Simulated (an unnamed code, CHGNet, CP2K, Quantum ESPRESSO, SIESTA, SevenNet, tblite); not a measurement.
## P2_1/m (COD entry) CsBC2F8, displaced supercell (96 atoms): runs against a plane-wave reference

The cell holds 96 atoms: 8 Cs, 8 B, 16 C and 64 F. Cell: a = 11.916 Å, b = 15.256 Å, c = 8.300 Å, α = 90.0°, β = 100.5°, γ = 90.0°. It derives from CsBC2F8 (P2_1/m (measured, COD)), repeated 2×2×1. P2_1/m (COD entry) CsBC2F8 (cell 5.958, 7.628, 8.3, 90, 100.5, 90), 2 x 2 x 1 conventional cells; every coordinate displaced by a Gaussian of 0.05 Å. Then every atom was moved at random, 0.05 Å r.m.s. a Cartesian component.

Geometry: as in the input.

The reference, a calculation:

* method: Kohn-Sham DFT, PBE, PAW, plane waves (unnamed code); cutoff 420 eV, Γ point, fermi-dirac smearing of 0.05 eV; PAW set soft_2
* r.m.s. force component: 2.544 eV/Å
* longest force: 17.36 eV/Å
* pressure: 5.854 GPa
* gap (highest filled to lowest empty level): 4.789 eV
* SCF cycles: 9
* time: 22 s on 4 threads of Arm Neoverse V2, shared host
* CPU time: 84 s

Runs, in no order:
A. QE PBE, sssp-1.3.0-efficiency, 60/480 Ry: Kohn-Sham DFT, PBE, SSSP efficiency 1.3.0 pseudopotentials, plane waves
B. tblite GFN1-xTB: GFN1-xTB tight binding, diagonalisation
C. SIESTA PBE, DZP, shift 0.01 Ry, mesh 200 Ry: Kohn-Sham DFT, PBE, PseudoDojo 0.4.1 norm-conserving pseudopotentials (converted to PSML), numerical atomic orbitals (DZP), diagonalisation

**Question.** Rank the runs by how far their forces lie from the reference's, least first.

A, C, B.

| run | Δ force, r.m.s. (meV/Å) | share of r.m.s. force (%) |
| --- | --- | --- |
| A. QE PBE, sssp-1.3.0-efficiency, 60/480 Ry | 192 | 7.54 |
| C. SIESTA PBE, DZP, shift 0.01 Ry, mesh 200 Ry | 323 | 12.7 |
| B. tblite GFN1-xTB | 493 | 19.4 |

Periodic xTB results under one method name differ between programs and library versions. The published positions, changed by the recipe (random displacements or longer bonds to H), lie far from the minimum at this level of theory. The electronic-structure runs sample only Γ, in a cell whose shortest periodic width is 8 Å.

[Hosts, paths, dates, database ids (printed as entryN), source tags and the programs' standing remarks are cut or masked in the printed files.]

[This study's Quantum ESPRESSO runs used version 7.5.]
